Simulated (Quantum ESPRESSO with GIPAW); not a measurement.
# 19F and 23Na NMR of K2NaYF6, calculated

Wanted: NMR shieldings for each site of K2NaYF6.

Program: Quantum ESPRESSO with GIPAW 8.0dev (patched build). Level of theory: DFT, PBEsol, plane-wave PAW (pslibrary 1.0.0 recipes), scalar-relativistic, GIPAW; a patched development version of the program. Results are calculated unless marked as measured.

## 1. Set-up

The structure is cubic, space group Fm-3m (No. 225). The conventional cell has a = 8.917 Å, b = 8.917 Å, c = 8.917 Å, α = 90.00°, β = 90.00°, γ = 90.00°. Nearest to Y lie 6 F at 2.16 Å. Nearest to K lie 12 F at 3.15 Å. Nearest to Na lie 6 F at 2.30 Å. Nearest to F lie 1 Y at 2.16 Å and 1 Na at 2.30 Å and 4 K at 3.15 Å. Farther neighbours and most contacts between anions are not listed.

The cell is a computed entry of the Materials Project; it need not be the form that is stable at ambient conditions.

This structure had its atoms relaxed beforehand (DFT, PBEsol, plane-wave PAW (pslibrary 1.0.0 recipes), Quantum ESPRESSO with GIPAW), starting from the database entry, since shieldings follow bond lengths closely.

## 2. Ground state

First the ground state. The response equations take the occupied wavefunctions as exact, so conv_thr is set much tighter than for an energy. No empty states are asked for: the response is solved without them. The mesh has a spacing of 0.41 Å⁻¹ at most. The PAW files were made with ld1.x from the pslibrary 1.0.0 recipes, with GIPAW reconstruction switched on (the recipe of F slightly mended, as the packaged one fails to give a sound file).

File run_scf.py:

```python
from ase import Atoms
from ase.calculators.espresso import Espresso, EspressoProfile

atoms = Atoms(
    ['Y', 'K', 'K', 'Na', 'F', 'F', 'F', 'F', 'F', 'F'],
    cell=[
        [0.00000000, 4.45828600, 4.45828600],
        [4.45828600, 0.00000000, 4.45828600],
        [4.45828600, 4.45828600, 0.00000000],
    ],
    scaled_positions=[
        [0.00000000, -0.00000000, 0.00000000],
        [0.25000000, 0.25000000, 0.25000000],
        [0.75000000, 0.75000000, 0.75000000],
        [0.50000000, 0.50000000, 0.50000000],
        [0.75779458, 0.75779458, 0.24220542],
        [0.75779458, 0.24220542, 0.75779458],
        [0.24220542, 0.75779458, 0.24220542],
        [0.24220542, 0.75779458, 0.75779458],
        [0.24220542, 0.24220542, 0.75779458],
        [0.75779458, 0.24220542, 0.24220542],
    ],
    pbc=True,
)
atoms.calc = Espresso(
    profile=EspressoProfile(command='mpirun -np 4 pw.x -nk 4', pseudo_dir='./'),
    pseudopotentials={
        'Y': 'Y.pbesol-spn-kjpaw_psl.1.0.0-gipaw.UPF',
        'K': 'K.pbesol-spn-kjpaw_psl.1.0.0-gipaw.UPF',
        'Na': 'Na.pbesol-spn-kjpaw_psl.1.0.0-gipaw.UPF',
        'F': 'F.pbesol-n-kjpaw_psl.1.0.0-gipaw.UPF',
    },
    input_data={
        'control': {'calculation': 'scf', 'prefix': 'x', 'outdir': './tmp/'},
        'system': {'ecutwfc': 75, 'ecutrho': 450, 'nbnd': 40},
        'electrons': {'conv_thr': 1.0e-10, 'mixing_beta': 0.7, 'electron_maxstep': 100},
    },
    kpts=(3, 3, 3),
    koffset=(0, 0, 0),
)
print('energy', atoms.get_potential_energy(), 'eV')
```

ASE writes espresso.pwi from it and starts pw.x, whose log goes to espresso.pwo.

File espresso.pwi:

```
&CONTROL
   calculation      = 'scf'
   outdir           = './tmp/'
   prefix           = 'x'
   pseudo_dir       = './'
/
&SYSTEM
   nbnd             = 40
   ecutwfc          = 75
   ecutrho          = 450
   ntyp             = 4
   nat              = 10
   ibrav            = 0
/
&ELECTRONS
   electron_maxstep = 100
   conv_thr         = 1e-10
   mixing_beta      = 0.7
/
&IONS
/
&CELL
/
&FCP
/
&RISM
/
ATOMIC_SPECIES
Y 88.90584 Y.pbesol-spn-kjpaw_psl.1.0.0-gipaw.UPF
K 39.0983 K.pbesol-spn-kjpaw_psl.1.0.0-gipaw.UPF
Na 22.98976928 Na.pbesol-spn-kjpaw_psl.1.0.0-gipaw.UPF
F 18.998403163 F.pbesol-n-kjpaw_psl.1.0.0-gipaw.UPF

K_POINTS automatic
3 3 3  0 0 0

CELL_PARAMETERS angstrom
0.00000000000000 4.45828600000000 4.45828600000000
4.45828600000000 0.00000000000000 4.45828600000000
4.45828600000000 4.45828600000000 0.00000000000000

ATOMIC_POSITIONS angstrom
Y 0.0000000000 0.0000000000 0.0000000000  
K 2.2291430000 2.2291430000 2.2291430000  
K 6.6874290000 6.6874290000 6.6874290000  
Na 4.4582860000 4.4582860000 4.4582860000  
F 4.4582860000 4.4582860000 6.7569299338  
F 4.4582860000 6.7569299338 4.4582860000  
F 4.4582860000 2.1596420662 4.4582860000  
F 6.7569299338 4.4582860000 4.4582860000  
F 4.4582860000 4.4582860000 2.1596420662  
F 2.1596420662 4.4582860000 4.4582860000
```

On the command line:

```bash
python run_scf.py
```

The log of the run:

```text
Warning: card &CELL ignored
Warning: card &FCP ignored
Warning: card &RISM ignored

     using ibrav=0 with symmetry is DISCOURAGED, use correct ibrav instead

     bravais-lattice index     =            0
     lattice parameter (alat)  =      11.9147  a.u.
     unit-cell volume          =    1195.9978 (a.u.)^3
     number of atoms/cell      =           10
     number of atomic types    =            4
     number of electrons       =        80.00
     number of Kohn-Sham states=           40
     kinetic-energy cutoff     =      75.0000  Ry
     charge density cutoff     =     450.0000  Ry
     scf convergence threshold =      1.0E-10
     mixing beta               =       0.7000
     number of iterations used =            8  plain     mixing
     Exchange-correlation= SLA-PW-PSX-PSC
                           (   1   4  10   8   0   0   0)
[...]
Y                11.00    88.90584     Y ( 1.00)
     K                 9.00    39.09830     K ( 1.00)
     Na                9.00    22.98977     Na( 1.00)
     F                 7.00    18.99840     F ( 1.00)

     48 Sym. Ops., with inversion, found
[...]
number of k points=     4
[...]
Dense  grid:   192905 G-vectors     FFT dimensions: (  81,  81,  81)

     Smooth grid:   105083 G-vectors     FFT dimensions: (  72,  72,  72)

     Initial potential from superposition of free atoms

     starting charge      79.9527, renormalised to      80.0000
     Starting wfcs are   58 randomized atomic wfcs

     Self-consistent Calculation

     iteration #  1     ecut=    75.00 Ry     beta= 0.70
     Davidson diagonalization with overlap
     ethr =  1.00E-02,  avg # of iterations =  1.0

     total energy              =    -963.23623292 Ry
     estimated scf accuracy    <       1.32970735 Ry

     iteration #  2     ecut=    75.00 Ry     beta= 0.70
     Davidson diagonalization with overlap
     ethr =  1.66E-03,  avg # of iterations =  4.2

     total energy              =    -963.49213994 Ry
     estimated scf accuracy    <       2.01074036 Ry

     iteration #  3     ecut=    75.00 Ry     beta= 0.70
     Davidson diagonalization with overlap
     ethr =  1.66E-03,  avg # of iterations =  3.8

     total energy              =    -963.88854912 Ry
     estimated scf accuracy    <       0.00876654 Ry

[...]
total energy              =    -963.89593943 Ry
[...]
iteration # 12     ecut=    75.00 Ry     beta= 0.70
     Davidson diagonalization with overlap
     ethr =  3.33E-12,  avg # of iterations =  5.0

     total energy              =    -963.89593943 Ry
     estimated scf accuracy    <          1.8E-10 Ry

     iteration # 13     ecut=    75.00 Ry     beta= 0.70
     Davidson diagonalization with overlap
     ethr =  2.24E-13,  avg # of iterations =  4.8

     End of self-consistent calculation
     [one-electron energies left out]

!    total energy              =    -963.89593943 Ry
     total all-electron energy =    -10692.827072 Ry
     estimated scf accuracy    <          4.4E-12 Ry

     The total energy is the sum of the following terms:
     one-electron contribution =    -305.66063091 Ry
     hartree contribution      =     193.06787087 Ry
     xc contribution           =    -111.51061141 Ry
     ewald contribution        =    -356.34025819 Ry
     one-center paw contrib.   =    -383.45230978 Ry

     convergence has been achieved in  13 iterations
[...]
JOB DONE.
```

Wall time 48 s (4 MPI ranks of Arm Neoverse V1, shared host); peak memory 1.5 GiB.

It converged in 13 cycles to an estimated accuracy of 4e-12 Ry, on 4 irreducible k-points.

[end of part 1 of 2]

[Banner, clock, file and message-heading lines were taken out of the pw.x and gipaw.x logs.]

[Logs are printed without paths, hosts, clocks, repeated set-up lines and the standing remarks that a program may print on its own settings, such as how far it seeks lower states.]

[Hosts, paths, dates, database ids (printed as entryN), source tags and the programs' standing remarks are cut or masked in the printed files.]

[Where no reference line passes its bar on scatter, no shift is given, so a measured shift of this compound may stand uncompared.]
